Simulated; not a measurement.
# Ag_Ca in CaO (Fm-3m), charge −1, part 2 of 2

Aim: the structure, spin and electronic states of Ag_Ca in CaO (Fm-3m) with charge −1. The model is a cell of 54 host atoms with 1 Ca taken out and 1 Ag put in.

Plane-wave PAW DFT, r2SCAN; relaxation and single points of a defect supercell at fixed charge in a uniform background.

So far: The structure; Relaxing the atoms, r2SCAN.

## 3. Levels and charges at this geometry

Level of this step: plane-wave PAW DFT, r2SCAN; single point of a charged defect supercell on the structure relaxed with r2SCAN; PAW set soft_1.

Defect states can disperse in a cell of this size, so the energy is taken again at a 2×2×2 shifted mesh, on the relaxed structure. This run also reports how far each state near the gap is spread.

The sampling is now a 2×2×2 shifted mesh.

qm1.point/input.yaml reads:

```yaml
crystal:
  checkpoint: "../qm1.relax.run"
  host: checkpoint
total_charge: -1
basis:
  ecutwfc: 500
  xc_grid: 2
hamiltonian:
  xc: r2scan
  pseudopotentials: { kind: paw, paw: { folder: soft_1 } }
kpoints:
  mp_grid: { grid: [2, 2, 2], shift: [0.5, 0.5, 0.5] }
scf:
  occupations: { method: fermi_dirac, width: 0.01 }
  max_iter: 80
output:
  forces: true
  eigenvalues: true
  charged_corrections:
    epsilon: 3.85
    static_epsilon: 16.67
    defect_position: [0.666667, 0.666667, 0.333333]
  eigenstates: { localisation: true }
  populations: true
  band_densities: [{ bands: [v1, v1] }, { bands: [c1, c1] }]
  write_density: true
  write_potential: true
  volumetric_format: npy
  elf: true
checkpoint:
  read: "../qm1.relax.run"
  write: "../qm1.point.run"
  compress: false
  write_wavefunctions: false
  write_every: 100000
```

Command:

```console
$ dft run input.yaml --threads 4 --pin off --max-ram 15073MiB --backend cpu --events-out ev --progress --plain --runs-dir out
```

Numbers of over 12 decimals in the logs are rounded to 6 here.

Log:

```text
[...]
crystal.checkpoint: the structure is that of <dir>, a `relax` run, at its step 5: its result, under r2scan at a charge of -1 e; 54 atoms read, 0 with a starting moment; crystal.structure_sha256 for this input is
[...]
Crystal: 54 atoms, lattice volume = 744.345 Å³
Basis set: ecut = 500 eV, 18883 PW (Γ), exchange–correlation on 150×150×150 points (8 copies of the dense FFT grid, shifted against one another)
Bands: 275, of which v1, the nominal top of the filled ones, is band 221 counted from 1 (220 counted from 0)
Symmetry: 1 space group operations
[...]
k-points: 4 of 8 (time reversal used)
[...]
SCF iter   6: F=-70407.967179 eV  HF=-70407.967179 eV  |F-HF|=9.87e-9  |Δ(HF+E_count)|=   6.37e-8  Δρ=1.96e-6  dr2=2.27e-8  dr2_τ=3.67e-9  ethr=2.26e-11  ⟨swp⟩=20.5  Hψ=8653  notcnv=0
SCF 1 converged in 6 iterations: F = -70407.967179 eV  dr2 = 2.27e-8
[...]
SCF converged after 6 iterations
Free energy (F): -70407.967179 eV
[...]
Internal energy: -70407.967179 eV  (E = F + TS)
E sigma→0 (E₀):  -70407.967179 eV
Fermi energy:    10.239683 eV
[...]
--- Forces (eV/Å), atoms counted from 1 ---
  atom   1  Ca     0.00716099     0.00601583     0.00615320
  atom   2  O      0.00212906     0.00140688    -0.00110950
  [... 10 atoms left out ...]
  atom  13  Ca    -0.00144196     0.00269726     0.00149397
  [... 14 atoms left out ...]
  atom  28  O      0.00051916     0.00295506     0.00112065
  [... 3 atoms left out ...]
  atom  32  O      0.00530915     0.00322014     0.00135518
  [... 1 atom left out ...]
  atom  34  O     -0.00267053    -0.00442874    -0.00023606
  [... 2 atoms left out ...]
  atom  37  Ca     0.00381186    -0.00135393     0.00327187
  [... 6 atoms left out ...]
  atom  44  O      0.00278356     0.00331824     0.00030646
  [... 1 atom left out ...]
  atom  46  O     -0.00616188    -0.00170075    -0.00232741
  [... 2 atoms left out ...]
  atom  49  Ca    -0.00443478    -0.00458333    -0.00409637
  atom  50  O     -0.00074195    -0.00097263    -0.00325969
  atom  51  Ag     0.00205776    -0.00079673     0.00122832
  [... 3 atoms left out ...]
  max |Σ_I F_I| component: 5.07e-2 eV/Å
--- Charged-cell corrections in eV (Makov–Payne, q = -1.000 e, ε = 3.850 of the electrons, 16.670 with the ions) ---
[...]
E_corr1          = +0.595995  (monopole, q²α_M/2εL)
  F Makov-Payne    = n/a  (the rows are of the electrons' constant alone; dft place-levels tells what screens the charge)
[...]
--- Band table (eV) ---
[...]
[... further k-points left out ...]
--- Löwdin populations: 54 sites ---
  site symbol       q [e]
     0     Ca      8.3367
     1      O      7.3705
  [... 10 atoms left out ...]
    12     Ca      8.3375
  [... 14 atoms left out ...]
    27      O      7.3394
  [... 3 atoms left out ...]
    31      O      7.3394
  [... 1 atom left out ...]
    33      O      7.3394
  [... 2 atoms left out ...]
    36     Ca      8.3376
  [... 6 atoms left out ...]
    43      O      7.3393
  [... 1 atom left out ...]
    45      O      7.3394
  [... 2 atoms left out ...]
    48     Ca      8.3375
    49      O      7.3394
    50     Ag     18.4580
  [... 3 atoms left out ...]
  spilling = 0.017917 (of n_electrons = 442.000000)
--- Band densities, each state counted as filled ---
  window                                       electrons  max residual (eV)  cut levels
  bands: [v1, v1]                               2.000000             2.8e-9           1
  bands: [c1, c1]                               2.000000             1.4e-4           0
```

Run time: 39 s. Hardware: 4 threads of Intel Xeon 6975P-C (Granite Rapids), shared host; peak memory 4.9 GiB.

Under r2SCAN at a 2×2×2 shifted mesh the largest force component on this structure is 0.01 eV/Å.

From eigenstates.tsv, first k-point; energies on the run's zero. The participation number counts the atoms that a state is spread over, of 54; bands count from 0.

| spin | band | energy (eV) | occupation | participation | largest share on | share |
| --- | --- | --- | --- | --- | --- | --- |
| both | 215 | 7.255 | 2.00 | 16.2 | Ag51 | 0.16 |
| both | 216 | 7.295 | 2.00 | 26.5 | Ag51 | 0.08 |
| both | 217 | 7.402 | 2.00 | 30.1 | O28 | 0.04 |
| both | 218 | 7.402 | 2.00 | 30.1 | O48 | 0.04 |
| both | 219 | 8.386 | 2.00 | 4.3 | Ag51 | 0.42 |
| both | 220 | 8.386 | 2.00 | 4.3 | Ag51 | 0.42 |
| both | 221 | 12.266 | 0.00 | 43.0 | Ca5 | 0.04 |
| both | 222 | 12.310 | 0.00 | 42.8 | Ca5 | 0.03 |
| both | 223 | 12.310 | 0.00 | 42.8 | Ca5 | 0.03 |
| both | 224 | 12.530 | 0.00 | 11.6 | Ag51 | 0.25 |
| both | 225 | 12.804 | 0.00 | 41.7 | Ca29 | 0.04 |

Under r2SCAN at the first k-point of a 2×2×2 shifted mesh, the highest filled state is spread over 4 of 54 atoms, and the lowest empty one, 3.88 eV above it, is spread over 43 of 54 atoms.

Valence electrons by atom (Löwdin), nearest atoms first, with the excess over far atoms of the same element, which can also hold differences between inequivalent host sites (the log counts sites from 0):

```
atom  distance from the centre (Å)  electrons  excess
Ag51                          0.01     18.458       -
 O32                          2.53      7.339  -0.032
 O44                          2.53      7.339  -0.032
 O50                          2.53      7.339  -0.032
 O28                          2.54      7.339  -0.032
 O34                          2.54      7.339  -0.032
 O46                          2.54      7.339  -0.032
Ca49                          3.34      8.338   0.000
```

Smooth density of the highest filled band in the ac plane at fractional y = 0.667, through the centre, with atoms of Ca and Ag within 0.45 Å of it.

Values in Å⁻³, 13 rows by 16 columns, each cell a mean:
```
0.00 0.00 0.00 0.00 0.00 0.00 0.00 0.00 0.00 0.00 0.00 0.00 0.00 0.00 0.00 0.00
0.00 0.00 0.00 0.00 0.00 0.00 0.00 0.00 0.00 0.00 0.00 0.00 0.00 0.00 0.00 0.00
0.00 0.00 0.00 0.00 0.00 0.00 0.00 0.00 0.00 0.00 0.00 0.00 0.00 0.00 0.00 0.00
0.00 0.00 0.00 0.00 0.00 0.00 0.00 0.00 0.00 0.00 0.00 0.00 0.00 0.00 0.00 0.00
0.00 0.00 0.00 0.00 0.00 0.00 0.00 0.00 0.00 0.00 0.00 0.00 0.00 0.00 0.00 0.00
0.00 0.00 0.00 0.00 0.00 0.00 0.00 0.00 0.00 0.00 0.00 0.00 0.00 0.00 0.00 0.00
0.00 0.00 0.00 0.00 0.00 0.00 0.00 0.00 0.00 0.00 0.00 0.00 0.00 0.00 0.00 0.00
0.00 0.00 0.00 0.00 0.00 0.00 0.00 0.00 0.00 0.07 0.15 0.03 0.00 0.00 0.00 0.00
0.00 0.00 0.00 0.00 0.00 0.00 0.00 0.00 0.00 0.09 0.59 0.37 0.03 0.00 0.00 0.00
0.00 0.00 0.00 0.00 0.00 0.00 0.00 0.00 0.00 0.01 0.09 0.16 0.03 0.00 0.00 0.00
0.00 0.00 0.00 0.00 0.00 0.00 0.00 0.00 0.00 0.00 0.00 0.00 0.00 0.00 0.00 0.00
0.00 0.00 0.00 0.00 0.00 0.00 0.00 0.00 0.00 0.00 0.00 0.00 0.00 0.00 0.00 0.00
0.00 0.00 0.00 0.00 0.00 0.00 0.00 0.00 0.00 0.00 0.00 0.00 0.00 0.00 0.00 0.00
```
Columns run along a (10.2 Å), rows up along c (10.2 Å). Atoms in or near the plane, at fractional coordinates: Ca at (0.00, 0.00), Ca at (0.00, 0.33), Ca at (0.00, 0.67), Ca at (0.33, 0.00), Ca at (0.34, 0.33), Ca at (0.34, 0.66), Ca at (0.67, 0.00), Ag at (0.67, 0.33), Ca at (0.67, 0.66).

Smooth density of the lowest empty band in the ac plane at fractional y = 0.667, through the centre, with atoms of Ca and Ag within 0.45 Å of it.

Ten steps, logarithmic in the rise over the least value, from '0' (0.01 × 1e-2 Å⁻³) to '9' (1.31 × 1e-2 Å⁻³), each cell a mean:
```
99987678999997767899987666678
98776677889987766777997665667
77755667777777766666777665666
67665566766666666665667666666
77766556776666667766666666777
87776666887665667887666777888
99777778898766667898877677899
99876678999886667899997667899
99976667889887767898987666789
99976666689877666677897666678
78776665677765555555787666667
67776665666765333334567666666
66676666667665300112356666666
87666778887765312554234667888
98766678999865313788732457899
98765567999875422799973245789
99876666899986531489974135689
88887666788887654246764135678
77777666777777765421231025667
66666677766666666643222224666
66556677776666667765444444677
76666678887766667887666666678
87666679999876667898877667889
99876678999987667999997767899
```
Columns run along a (10.2 Å), rows up along c (10.2 Å). Atoms in or near the plane, at fractional coordinates: Ca at (0.00, 0.00), Ca at (0.00, 0.33), Ca at (0.00, 0.67), Ca at (0.33, 0.00), Ca at (0.34, 0.33), Ca at (0.34, 0.66), Ca at (0.67, 0.00), Ag at (0.67, 0.33), Ca at (0.67, 0.66).

Valence density in the ac plane at fractional y = 0.667, through the centre, with atoms of Ca and Ag within 0.45 Å of it. It is the smooth field of the valence electrons, not physical close to the nuclei.

Values in e/Å³, 13 rows by 16 columns, each cell a mean:
```
 4  1  0  0  1  4  3  0  0  0  2  3  1  0  0  2
 0  0  0  0  0  0  0  0  0  0  0  0  0  0  0  0
 0  0  0  0  0  0  0  0  0  0  0  0  0  0  0  0
 2  0  0  0  2  3  1  0  0  1  3  1  0  0  1  3
 5  1  0  0  2  5  3  0  0  1  5  4  1  0  0  3
 1  1  0  0  0  1  1  0  0  0  0  1  0  0  0  0
 0  0  0  0  0  0  0  0  0  0  0  0  0  0  0  0
 1  0  0  0  1  2  0  0  0  2  4  1  0  0  1  2
 5  1  0  0  2  6  3  0  0  2 15 10  1  0  1  4
 2  1  0  0  0  2  2  0  0  0  3  5  1  0  0  1
 0  0  0  0  0  0  0  0  0  0  0  0  0  0  0  0
 0  0  0  0  1  1  0  0  0  1  1  0  0  0  0  1
 4  1  0  0  3  5  1  0  0  2  5  3  0  0  1  5
```
Columns run along a (10.2 Å), rows up along c (10.2 Å). Atoms in or near the plane, at fractional coordinates: Ca at (0.00, 0.00), Ca at (0.00, 0.33), Ca at (0.00, 0.67), Ca at (0.33, 0.00), Ca at (0.34, 0.33), Ca at (0.34, 0.66), Ca at (0.67, 0.00), Ag at (0.67, 0.33), Ca at (0.67, 0.66).

From the caveats of place-levels on the r2SCAN run of this state at a 2×2×2 shifted mesh, each cut to its opening words:

- charge −1: it parts from the run at its places by a charge that spreads by about 1.6 Å along one vector (1.4 Å or more is wide), by its potential at epsilon 3.85, taken [...]
- charge −1: its alignment with the host at atomic sites is doubtful: the cell is too small to show whether the defect's potential has decayed: take a larger one

## 4. Outcome

```yaml
charge: −1
total_moment: none, the run has no spin polarisation
energy_gained_in_the_first_finished_relaxation_of_this_state_as_set_up: 1.37 eV, from the randomly displaced start
largest_displacement_from_the_ideal_sites: 0.13 Å
neighbours_of_ag51: O 2.53, O 2.53, O 2.53, O 2.53, O 2.53, O 2.53 Å
move_of_ag51_off_its_site: 0.00 Å
highest_filled_state_at_the_first_k_point: spread over 4 of 54 atoms
lowest_empty_state_at_the_first_k_point: 3.88 eV above it, spread over 43 of 54 atoms
```

**Reading.** At charge −1 the cell relaxes by 1.37 eV from its start (a figure that depends in part on that start) in its first finished relaxation; after the last one (r2SCAN) atoms stand up to 0.13 Å from the ideal sites; at the first k-point the highest filled state is spread over 4 of 54 atoms and the lowest empty one lies 3.88 eV above it. place-levels (r2SCAN) holds charge −1 at 0 μB, and puts (0/−1) at 1.00 eV above the valence top, with a gap of 4.20 eV. The energy fell by 1.370 eV from the randomly displaced start; against the sites as typed, O44 ends farthest off, by 0.13 Å, once the mean shift is taken out. Against a neutral run at the same places, place-levels reads the difference in charge as wide (1.63 Å where it is widest against the cell, wide from 1.44 Å); the carrier so read can be that of either run. What this leaves open: r2SCAN makes the gap too small and tends to spread out bound carriers; spin–orbit coupling, which can matter with heavy atoms, is left out.

[Logs are printed without paths, hosts, clocks, repeated set-up lines and the standing remarks that a program may print on its own settings, such as how far it seeks lower states.]

[Hosts, paths, dates, database ids (printed as entryN), source tags and the programs' standing remarks are cut or masked in the printed files.]

[A defect's name tells the site on which it was built; relaxed atoms can leave that site.]

[For some hosts the program warned that the k-mesh of the response run may be too coarse for force constants and the static dielectric constant; such warnings are not shown here.]
